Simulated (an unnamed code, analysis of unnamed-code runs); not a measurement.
# A hop of F in Ba2ZnF6 (I4/mmm), charge +1

How high is the barrier when F changes place in Ba2ZnF6 (I4/mmm)? The case: V_F hop (2.9 Å), charge +1, in a cell of 54 host atoms with 1 F taken out.

Method: plane-wave PAW DFT, PBEsol; nudged elastic band between two relaxed defect structures at fixed charge in a uniform background, in the unnamed code.

### Step 1. Starting point

The cell holds 53 atoms: 12 Ba, 6 Zn and 35 F. Cell: a = 8.214 Å, b = 12.321 Å, c = 8.445 Å, α = 104.1°, β = 104.1°, γ = 90.0°. It derives from Ba2ZnF6 (space group I4/mmm). Nearest the centre at fractional (0.375, 0.583, 0.000): Zn12 at 1.45 Å, F24 at 1.45 Å, F13 at 2.42 Å, F14 at 2.42 Å, Ba10 at 2.80 Å, Ba46 at 2.80 Å, F15 at 3.25 Å, F18 at 3.25 Å. The cell carries charge +1.

The cell's shortest repeat is 8.2 Å.

### Step 2. Relaxation of the start point, charge +1

A barrier is counted from a minimum, so both ends are relaxed first. Small random displacements break the symmetry of the ideal sites, so that the defect can distort if it gains by it. The charge of +1 is set by the electron count, and a uniform background keeps the cell neutral.

File qp1.start/input.yaml:

```yaml
crystal:
  lattice:
    - [0.0, -8.21403502, 0.0]
    - [12.32105253, 0.0, 0.0]
    - [-2.05350875, 2.05350875, 7.92981408]
  atoms:
    - { symbol: Ba, position: [0.4244274, 0.2829516, 0.69770961] }
    - { symbol: Ba, position: [0.0755726, 0.05038173, 0.30229039] }
    - { symbol: Zn, position: [0.25, 0.16666667, 0.0] }
    - { symbol: F, position: [0.31114189, 0.20742793, 0.24456755] }
    - { symbol: F, position: [0.18885811, 0.12590541, 0.75543245] }
    - { symbol: F, position: [0.25, 0.0, 0.0] }
    - { symbol: F, position: [0.125, 0.25, 0.5] }
    - { symbol: F, position: [0.375, 0.08333333, 0.5] }
    - { symbol: F, position: [0.0, 0.16666667, 0.0] }
    - { symbol: Ba, position: [0.4244274, 0.61628494, 0.69770961] }
    - { symbol: Ba, position: [0.0755726, 0.38371506, 0.30229039] }
    - { symbol: Zn, position: [0.25, 0.5, 0.0] }
    - { symbol: F, position: [0.31114189, 0.54076126, 0.24456755] }
    - { symbol: F, position: [0.18885811, 0.45923874, 0.75543245] }
    - { symbol: F, position: [0.25, 0.33333333, 0.0] }
    - { symbol: F, position: [0.125, 0.58333333, 0.5] }
    - { symbol: F, position: [0.375, 0.41666667, 0.5] }
    - { symbol: F, position: [0.0, 0.5, 0.0] }
    - { symbol: Ba, position: [0.4244274, 0.94961827, 0.69770961] }
    - { symbol: Ba, position: [0.0755726, 0.7170484, 0.30229039] }
    - { symbol: Zn, position: [0.25, 0.83333333, 0.0] }
    - { symbol: F, position: [0.31114189, 0.87409459, 0.24456755] }
    - { symbol: F, position: [0.18885811, 0.79257207, 0.75543245] }
    - { symbol: F, position: [0.25, 0.66666667, 0.0] }
    - { symbol: F, position: [0.125, 0.91666667, 0.5] }
    - { symbol: F, position: [0.375, 0.75, 0.5] }
    - { symbol: F, position: [0.0, 0.83333333, 0.0] }
    - { symbol: Ba, position: [0.9244274, 0.2829516, 0.69770961] }
    - { symbol: Ba, position: [0.5755726, 0.05038173, 0.30229039] }
    - { symbol: Zn, position: [0.75, 0.16666667, 0.0] }
    - { symbol: F, position: [0.81114189, 0.20742793, 0.24456755] }
    - { symbol: F, position: [0.68885811, 0.12590541, 0.75543245] }
    - { symbol: F, position: [0.75, 0.0, 0.0] }
    - { symbol: F, position: [0.625, 0.25, 0.5] }
    - { symbol: F, position: [0.875, 0.08333333, 0.5] }
    - { symbol: F, position: [0.5, 0.16666667, 0.0] }
    - { symbol: Ba, position: [0.9244274, 0.61628494, 0.69770961] }
    - { symbol: Ba, position: [0.5755726, 0.38371506, 0.30229039] }
    - { symbol: Zn, position: [0.75, 0.5, 0.0] }
    - { symbol: F, position: [0.81114189, 0.54076126, 0.24456755] }
    - { symbol: F, position: [0.68885811, 0.45923874, 0.75543245] }
    - { symbol: F, position: [0.75, 0.33333333, 0.0] }
    - { symbol: F, position: [0.625, 0.58333333, 0.5] }
    - { symbol: F, position: [0.875, 0.41666667, 0.5] }
    - { symbol: Ba, position: [0.9244274, 0.94961827, 0.69770961] }
    - { symbol: Ba, position: [0.5755726, 0.7170484, 0.30229039] }
    - { symbol: Zn, position: [0.75, 0.83333333, 0.0] }
    - { symbol: F, position: [0.81114189, 0.87409459, 0.24456755] }
    - { symbol: F, position: [0.68885811, 0.79257207, 0.75543245] }
    - { symbol: F, position: [0.75, 0.66666667, 0.0] }
    - { symbol: F, position: [0.625, 0.91666667, 0.5] }
    - { symbol: F, position: [0.875, 0.75, 0.5] }
    - { symbol: F, position: [0.5, 0.83333333, 0.0] }
total_charge: 1
basis:
  ecutwfc: 420
  xc_grid: 2
hamiltonian:
  xc: pbesol
kpoints:
  mp_grid: { grid: [1, 1, 1], shift: [0.25, 0.25, 0.25] }
scf:
  occupations: { method: fixed }
  max_iter: 120
output:
  forces: true
relax:
  f_tol: 0.02
  max_steps: 70
  random_displacement: { amplitude: 0.03, seed: 2528 }
```

Started as:

```console
dft run input.yaml --threads 4 --pin off --max-ram 14131MiB --backend cpu --events-out ev --progress --plain --runs-dir out
```

Numbers of over 12 decimals in the logs are rounded to 6 here.

The log of the run:

```text
[... repeated set-up lines and file paths are left out, and long positions are rounded to six places ...]
The last accepted step is kept in <dir> (removed where the run ends without a failure and the disk answers)
Engine: dft, aarch64-unknown-linux-gnu
Pseudopotentials: kind: paw
Pseudopotential: Ba, paw, valence charge 10, recommended cutoff 420 eV (normal), Ba.paw
Pseudopotential: Zn, paw, valence charge 12, recommended cutoff 420 eV (normal), Zn.paw
Pseudopotential: F, paw, valence charge 7, recommended cutoff 420 eV (normal), F.paw
Functional definition: PBEsol
  exchange = pbesol_x
  correlation = pbesol_c
Crystal: 53 atoms, lattice volume = 802.541 Å³
Basis set: ecut = 420 eV, 15695 PW (Γ), exchange–correlation on 120×180×120 points (8 copies of the dense FFT grid, shifted against one another)
Bands: 271, of which v1, the nominal top of the filled ones, is band 218 counted from 1 (217 counted from 0)
Symmetry: 1 space group operations
k-points: 1
Non-local potential: Ba, projectors of the file, l = 0: 3, l = 1: 2, l = 2: 2, l = 3: 2
Non-local potential: Zn, projectors of the file, l = 0: 2, l = 1: 2, l = 2: 3, l = 3: 1
Non-local potential: F, projectors of the file, l = 0: 2, l = 1: 2, l = 2: 1
PAW form: soft (Blöchl's): semilocal exchange-correlation on the pseudo side does not see the compensation charge
PAW frozen core: Ba, regenerated for the run's functional, and the local potential with it (the file was generated under x = pbe(κ = 0.804, μ = 0.219515), c = pbe(β = 0.066725))
PAW frozen core: Zn, regenerated for the run's functional, and the local potential with it (the file was generated under x = pbe(κ = 0.804, μ = 0.219515), c = pbe(β = 0.066725))
PAW frozen core: F, regenerated for the run's functional, and the local potential with it (the file was generated under x = pbe(κ = 0.804, μ = 0.219515), c = pbe(β = 0.066725))
PAW one-centre angular grid: Ba, 194 points (default); XC on 64 Gauss nodes
PAW one-centre angular grid: Zn, 590 points (default); XC on 64 Gauss nodes
PAW one-centre angular grid: F, 110 points (default); XC on 64 Gauss nodes
Initial density: superposition of atomic densities (neutral atoms scaled as one to the charged cell's electrons: chi_scale 0, normalization atom), corrected by the library's trained network
Initial wavefunctions: pseudopotential atomic-orbital guess
Functional: x = pbesol(κ = 0.804, μ = 0.123457), c = pbesol(β = 0.046)
SCF iter   1: F=—  HF=-118139.195995 eV  |F-HF|=—  |Δ(HF+E_count)|=         —  Δρ=9.02e-3  dr2=1.23e0  ethr=1.77e-3  ⟨swp⟩=5.0  Hψ=910  notcnv=0  defer=51
preconditioner: auto → Resta (q_TF=auto, 2.464 Å⁻¹)  ε∞=4.0  [insulator: Δε(μ)=3.661 eV  Ē_g=15.915 eV  n_scr=198 (ndim 8)  ℏωp=27.4 eV  f_vac=0.014  ε∞_Penn≈4.0]
SCF iter   2: F=—  HF=-118138.909795 eV  |F-HF|=—  |Δ(HF+E_count)|=   2.86e-1  Δρ=3.11e-3  dr2=3.96e-1  ethr=2.83e-4  ⟨swp⟩=3.0  Hψ=411  notcnv=0  defer=51
SCF iter   3: F=—  HF=-118138.817106 eV  |F-HF|=—  |Δ(HF+E_count)|=   9.27e-2  Δρ=2.60e-3  dr2=1.12e-1  ethr=9.09e-5  ⟨swp⟩=4.0  Hψ=398  notcnv=0  defer=51
SCF iter   4: F=—  HF=-118138.794486 eV  |F-HF|=—  |Δ(HF+E_count)|=   2.26e-2  Δρ=1.14e-3  dr2=9.09e-3  ethr=2.56e-5  ⟨swp⟩=3.0  Hψ=464  notcnv=0  defer=51
SCF iter   5: F=—  HF=-118138.796586 eV  |F-HF|=—  |Δ(HF+E_count)|=   2.10e-3  Δρ=5.00e-4  dr2=1.74e-3  ethr=2.08e-6  ⟨swp⟩=3.0  Hψ=397  notcnv=0  defer=51
SCF iter   6: F=—  HF=-118138.796945 eV  |F-HF|=—  |Δ(HF+E_count)|=   3.59e-4  Δρ=1.43e-4  dr2=1.88e-4  ethr=3.99e-7  ⟨swp⟩=3.0  Hψ=396  notcnv=0  defer=51
SCF iter   7: F=—  HF=-118138.797247 eV  |F-HF|=—  |Δ(HF+E_count)|=   3.01e-4  Δρ=1.09e-4  dr2=7.31e-5  ethr=4.32e-8  ⟨swp⟩=2.0  Hψ=430  notcnv=0  defer=51
SCF iter   8: F=-118138.797246 eV  HF=-118138.797249 eV  |F-HF|=2.28e-6  |Δ(HF+E_count)|=   1.88e-6  Δρ=3.86e-5  dr2=7.59e-6  ethr=2.29e-9  ⟨swp⟩=3.0  Hψ=1019  notcnv=0
SCF 1 converged in 8 iterations: F = -118138.797246 eV  dr2 = 7.59e-6
  greatest PAW one-centre occupation: 0.995 electrons in one spin orbital (limit 2), on the Zn atom at site 11 (counted from 0), in its partial waves of l = 2
relax step   1: F+E_penalty+E_count = -118138.79724631 eV  Δ(F+E_penalty+E_count) = +0.000e0 eV  max|allowed force component| = 1.314e0 eV/Å  Δτ_max = 0.0000 Å  (8 SCF iters, dr2 threshold 1.00e-5 eV, accepted)
[... the SCF cycles and remarks between the steps are left out from here to the last step ...]
relax step   2: F+E_penalty+E_count = -118139.26313808 eV  Δ(F+E_penalty+E_count) = -4.659e-1 eV  max|allowed force component| = 8.596e-1 eV/Å  Δτ_max = 0.1948 Å  (8 SCF iters, dr2 threshold 1.00e-4 eV, accepted)
relax step   3: F+E_penalty+E_count = -118139.72245018 eV  Δ(F+E_penalty+E_count) = -4.593e-1 eV  max|allowed force component| = 5.761e-1 eV/Å  Δτ_max = 0.2000 Å  (7 SCF iters, dr2 threshold 4.62e-5 eV, accepted)
relax step   4: F+E_penalty+E_count = -118139.98578113 eV  Δ(F+E_penalty+E_count) = -2.633e-1 eV  max|allowed force component| = 2.153e-1 eV/Å  Δτ_max = 0.2000 Å  (7 SCF iters, dr2 threshold 1.00e-4 eV, accepted)
relax step   5: F+E_penalty+E_count = -118140.11178058 eV  Δ(F+E_penalty+E_count) = -1.260e-1 eV  max|allowed force component| = 1.176e-1 eV/Å  Δτ_max = 0.1955 Å  (8 SCF iters, dr2 threshold 6.48e-6 eV, accepted)
relax step   6: F+E_penalty+E_count = -118140.15733655 eV  Δ(F+E_penalty+E_count) = -4.556e-2 eV  max|allowed force component| = 5.610e-2 eV/Å  Δτ_max = 0.1366 Å  (8 SCF iters, dr2 threshold 1.93e-6 eV, accepted)
relax step   7: F+E_penalty+E_count = -118140.16339358 eV  Δ(F+E_penalty+E_count) = -6.057e-3 eV  max|allowed force component| = 1.023e-2 eV/Å  Δτ_max = 0.0353 Å  (7 SCF iters, dr2 threshold 7.17e-7 eV, accepted)
iter 1 solved again at ethr=3.91e-11 eV; its pass at ethr=3.10e-3 eV (dr2=1.71e-7 eV) is discarded
SCF iter   1: F=—  HF=-118140.163283 eV  |F-HF|=—  |Δ(HF+E_count)|=         —  Δρ=5.36e-6  dr2=1.73e-7  ethr=3.91e-11  ⟨swp⟩=2.0  Hψ=722  notcnv=0  defer=45
SCF iter   2: F=—  HF=-118140.163394 eV  |F-HF|=—  |Δ(HF+E_count)|=   1.11e-4  Δρ=2.55e-6  dr2=6.09e-8  ethr=2.29e-11  ⟨swp⟩=3.0  Hψ=953  notcnv=0
SCF iter   3: F=-118140.163394 eV  HF=-118140.163394 eV  |F-HF|=1.38e-8  |Δ(HF+E_count)|=   1.77e-8  Δρ=1.47e-6  dr2=2.58e-8  ethr=1.40e-11  ⟨swp⟩=2.0  Hψ=696  notcnv=0
SCF 8 converged in 3 iterations: F = -118140.163394 eV  dr2 = 2.58e-8
relax step   8: F+E_penalty+E_count = -118140.16339363 eV  Δ(F+E_penalty+E_count) = -5.087e-8 eV  max|allowed force component| = 1.023e-2 eV/Å  Δτ_max = 0.0000 Å  (3 SCF iters, accepted)
SCF converged after 3 iterations
Free energy (F): -118140.163394 eV
Harris-Foulkes:  -118140.163394 eV  (|F-HF|=1.38e-8)
Internal energy: -118140.163394 eV  (E = F + TS)
E sigma→0 (E₀):  -118140.163394 eV
Fermi energy:    5.443555 eV
--- Per-component energies (eV) ---
  E_band       = -912.482825
  E_kinetic    = 10032.690848
  E_local      = -35066.860250  (includes V_loc(G=0)·N_el)
  E_nonlocal   = 7024.930799
  E_hartree    = 13894.913131
  E_xc         = -5571.319793
  E_vxc        = -5496.227592  (∫ρ·V_xc dr)
  E_paw        = -79250.608851  (= ΣΔE_a)
  E_vpaw       = -5196.912651  (= ΣTr[D̂ρ^β])
  E_aug_tail   = 0.069005  (compensation charges beyond the density's cutoff)
  E_ewald      = -29212.065101
  E_core_change = 8.086820  (= ΣΔE_core)
  E_smearing   = -0.000000  (= −TS)
  E_closure    = -0.000000  (closes the sum)
  E_deformation_potential = 16.185715  (in the stress; not in F)
  Σ components = -118140.163394   (vs F -118140.163394, Δ=0.00e0)
--- Forces (eV/Å), atoms counted from 1 ---
  atom   1  Ba    -0.00149501     0.00165694     0.00343397
  atom   2  Ba     0.00019864     0.00142717    -0.00167846
  [... 7 atoms left out ...]
  atom  10  Ba     0.00064376     0.00215339     0.00656730
  [... 1 atom left out ...]
  atom  12  Zn    -0.00154979     0.00890080     0.00031429
  atom  13  F      0.00075270     0.00392066     0.00181739
  atom  14  F      0.00125336     0.00056342    -0.00166418
  atom  15  F     -0.00385449    -0.00882832     0.00103943
  [... 2 atoms left out ...]
  atom  18  F      0.00155049    -0.00105163    -0.00020888
  [... 5 atoms left out ...]
  atom  24  F      0.00427828    -0.01023269     0.00073527
  [... 14 atoms left out ...]
  atom  39  Zn    -0.00014647    -0.00862755    -0.00092070
  [... 6 atoms left out ...]
  atom  46  Ba     0.00069317    -0.00216532    -0.00322734
  [... 3 atoms left out ...]
  atom  50  F      0.00528810     0.00893725    -0.00117364
  [... 3 atoms left out ...]
  max |Σ_I F_I| component: 1.54e-5 eV/Å
--- Relaxed structure (8 steps of the walk, 8 accepted, 0 SCFs on fresh bases) ---
  F+E_penalty+E_count = -118140.16339363 eV   max|allowed force component| = 1.023e-2 eV/Å
  atoms:
    - { symbol: Ba, position: [0.423188, 0.278897, 0.693752] }
    - { symbol: Ba, position: [0.076155, 0.049187, 0.301481] }
    [... 7 atoms left out ...]
    - { symbol: Ba, position: [0.422099, 0.617784, 0.691663] }
    [... 1 atom left out ...]
    - { symbol: Zn, position: [0.245306, 0.500250, 0.000472] }
    - { symbol: F, position: [0.333389, 0.540637, 0.236184] }
    - { symbol: F, position: [0.212344, 0.461406, 0.764198] }
    - { symbol: F, position: [0.308255, 0.339264, 0.001527] }
    [... 2 atoms left out ...]
    - { symbol: F, position: [0.000119, 0.499975, 0.000707] }
    [... 5 atoms left out ...]
    - { symbol: F, position: [0.307128, 0.661796, -0.000118] }
    [... 14 atoms left out ...]
    - { symbol: Zn, position: [0.754708, 0.500059, 8.045365272018936e-5] }
    [... 6 atoms left out ...]
    - { symbol: Ba, position: [0.576795, 0.721493, 0.306743] }
    [... 3 atoms left out ...]
    - { symbol: F, position: [0.691777, 0.661032, -0.001076] }
    [... 3 atoms left out ...]
```

Run time: 63 s. Hardware: 4 threads of Arm Neoverse V2, shared host; peak memory 1.4 GiB.

The steps of the relaxation:

```csv
step,energy less that of the first step (eV),largest force component (eV/Å)
1,0.0000,1.3138
2,-0.4659,0.8596
3,-0.9252,0.5761
4,-1.1885,0.2153
5,-1.3145,0.1176
6,-1.3601,0.0561
7,-1.3661,0.0102
8,-1.3661,0.0102
```

The atoms that moved most (Å, from the sites as typed, ahead of the random displacement, the mean shift of all atoms taken out):

```csv
atom,dx,dy,dz,length
F27,-0.573,0.000,-0.010,0.573
F9,0.573,0.000,0.010,0.573
F15,0.068,-0.476,0.010,0.481
F50,-0.069,0.475,-0.011,0.481
F42,0.061,0.472,0.002,0.476
F24,-0.062,-0.470,-0.003,0.474
F6,-0.005,0.473,-0.018,0.473
F33,0.006,-0.472,0.019,0.472
```

Neighbours of F24 at the end:

```csv
atom,distance (Å)
Zn12,2.056
Zn21,2.156
F13,2.738
F14,2.742
F23,2.863
F22,2.874
Ba46,2.906
Ba10,2.910
F27,2.957
```

Read from the output:

| Quantity | Value |
| --- | --- |
| free energy | -118140.1634 eV |
| r.m.s. move of the farther half of the atoms | 0.1966 Å |
| largest move from the ideal geometry of this structure, a common shift of the far atoms taken out | 0.5735 Å |

The relaxation gained 1.366 eV and ended with a largest force component of 0.010 eV/Å.

### Step 3. Relaxation of the end point, charge +1

The end point is relaxed in the same cell and settings, so that the two energies compare. Atoms more than 3.2 Å from the middle of the hop start where the first relaxation left them, the nearer ones on or close to their ideal places, with small random displacements.

File qp1.end/input.yaml:

```yaml
crystal:
  lattice:
    - [0.0, -8.21403502, 0.0]
    - [12.32105253, 0.0, 0.0]
    - [-2.05350875, 2.05350875, 7.92981408]
  atoms:
    - { symbol: Ba, position: [0.42286264, 0.27837704, 0.6927612] }
    - { symbol: Ba, position: [0.07582986, 0.0486672, 0.30049007] }
[... 7 atom lines left out ...]
    - { symbol: Ba, position: [0.4244274, 0.61628494, 0.69770961] }
[... 1 atom line left out ...]
    - { symbol: Zn, position: [0.25, 0.5, 0.0] }
    - { symbol: F, position: [0.31114189, 0.54076126, 0.24456755] }
    - { symbol: F, position: [0.18885811, 0.45923874, 0.75543245] }
    - { symbol: F, position: [0.30792991, 0.33874446, 0.00053607] }
[... 2 atom lines left out ...]
    - { symbol: F, position: [-0.0002065, 0.49945504, -0.00028333] }
[... 2 atom lines left out ...]
    - { symbol: Zn, position: [0.24911298, 0.83184163, -0.00238061] }
[... 2 atom lines left out ...]
    - { symbol: F, position: [0.5, 0.5, 0.0] }
[... 14 atom lines left out ...]
    - { symbol: Zn, position: [0.75438273, 0.49953919, -0.00091003] }
[... 1 atom line left out ...]
    - { symbol: F, position: [0.66686002, 0.45921568, 0.76329168] }
[... 4 atom lines left out ...]
    - { symbol: Ba, position: [0.5755726, 0.7170484, 0.30229039] }
[... 3 atom lines left out ...]
    - { symbol: F, position: [0.69145211, 0.66051273, -0.00206654] }
[... 2 atom lines left out ...]
    - { symbol: F, position: [0.49975156, 0.86797778, -0.00085639] }
total_charge: 1
basis:
  ecutwfc: 420
  xc_grid: 2
hamiltonian:
  xc: pbesol
kpoints:
  mp_grid: { grid: [1, 1, 1], shift: [0.25, 0.25, 0.25] }
scf:
  occupations: { method: fixed }
  max_iter: 120
output:
  forces: true
relax:
  f_tol: 0.02
  max_steps: 70
  random_displacement: { amplitude: 0.01, seed: 2528 }
```

The log of the run:

```text
[...]
Crystal: 53 atoms, lattice volume = 802.541 Å³
Basis set: ecut = 420 eV, 15695 PW (Γ), exchange–correlation on 120×180×120 points (8 copies of the dense FFT grid, shifted against one another)
Bands: 271, of which v1, the nominal top of the filled ones, is band 218 counted from 1 (217 counted from 0)
Symmetry: 1 space group operations
k-points: 1
[...]
SCF iter   1: F=—  HF=-118138.979298 eV  |F-HF|=—  |Δ(HF+E_count)|=         —  Δρ=8.86e-3  dr2=1.01e0  ethr=1.77e-3  ⟨swp⟩=4.0  Hψ=909  notcnv=0  defer=51
[...]
SCF iter   8: F=-118138.660128 eV  HF=-118138.660129 eV  |F-HF|=1.10e-6  |Δ(HF+E_count)|=   1.67e-6  Δρ=3.18e-5  dr2=5.64e-6  ethr=2.29e-9  ⟨swp⟩=3.0  Hψ=1024  notcnv=0
SCF 1 converged in 8 iterations: F = -118138.660128 eV  dr2 = 5.64e-6
[...]
max |Σ_I F_I| component: 8.09e-5 eV/Å
--- Relaxed structure (7 steps of the walk, 7 accepted, 0 SCFs on fresh bases) ---
  F+E_penalty+E_count = -118140.09300440 eV   max|allowed force component| = 1.035e-2 eV/Å
  atoms:
    - { symbol: Ba, position: [0.423951, 0.278433, 0.689557] }
    - { symbol: Ba, position: [0.071600, 0.054346, 0.309419] }
    [... 7 atoms left out ...]
    - { symbol: Ba, position: [0.422803, 0.611896, 0.689130] }
    [... 1 atom left out ...]
    - { symbol: Zn, position: [0.246390, 0.487166, -0.001491] }
    - { symbol: F, position: [0.294441, 0.566101, 0.227267] }
    - { symbol: F, position: [0.178354, 0.482347, 0.766645] }
    - { symbol: F, position: [0.306097, 0.332965, 0.002336] }
    [... 2 atoms left out ...]
    - { symbol: F, position: [-0.004767, 0.471207, -0.001976] }
    [... 2 atoms left out ...]
    - { symbol: Zn, position: [0.249236, 0.845565, 0.000195] }
    [... 2 atoms left out ...]
    - { symbol: F, position: [0.483422, 0.537082, -0.002931] }
    [... 21 atoms left out ...]
    - { symbol: Ba, position: [0.579652, 0.716881, 0.305458] }
    [... 3 atoms left out ...]
    - { symbol: F, position: [0.748148, 0.666944, 0.002368] }
    [... 3 atoms left out ...]
[key lines of the parts left out:]
SCF converged after 7 iterations
Free energy (F): -118140.093004 eV
Fermi energy:    5.491678 eV
```

It took 54 s on 4 threads; peak memory 1.4 GiB; 3.4 min of CPU time.

The steps of the relaxation:

```csv
step,energy less that of the first step (eV),largest force component (eV/Å)
1,0.0000,1.5745
2,-0.7102,0.9861
3,-1.3190,0.2741
4,-1.4216,0.0865
5,-1.4324,0.0137
6,-1.4324,0.0137
7,-1.4329,0.0103
```

The atoms that moved most (Å, from the sites as typed, ahead of the random displacement):

```csv
atom,dx,dy,dz,length
F24,0.462,0.130,-0.024,0.481
F50,0.070,-0.457,0.034,0.463
F13,0.347,0.101,-0.138,0.387
F18,-0.345,0.034,-0.014,0.347
F23,-0.300,-0.089,0.115,0.333
F14,0.261,0.109,0.088,0.296
F22,-0.253,-0.095,-0.054,0.275
Zn21,0.163,0.004,0.020,0.164
```

Neighbours of F24 at the end:

```csv
atom,distance (Å)
Zn12,2.046
Zn39,2.128
F50,2.685
F13,2.729
F14,2.741
F41,2.897
Ba10,2.898
F40,2.916
Ba46,2.917
F15,2.921
```

Numbers from this step:

```yaml
free_energy: -118140.0930 eV
r_m_s_move_of_the_farther_half_of_the_atoms: 0.1997 Å
largest_move_from_the_ideal_geometry_of_this_structure_a_common_shift_of_the_far_atoms_taken_out: 0.5146 Å
```

The relaxation gained 1.433 eV and ended with a largest force component of 0.010 eV/Å. The end lies 0.070 eV above the start.

[end of part 1 of 3]

[Logs are printed without paths, hosts, clocks, repeated set-up lines and the standing remarks that a program may print on its own settings, such as how far it seeks lower states.]

[Hosts, paths, dates, database ids (printed as entryN), source tags and the programs' standing remarks are cut or masked in the printed files.]
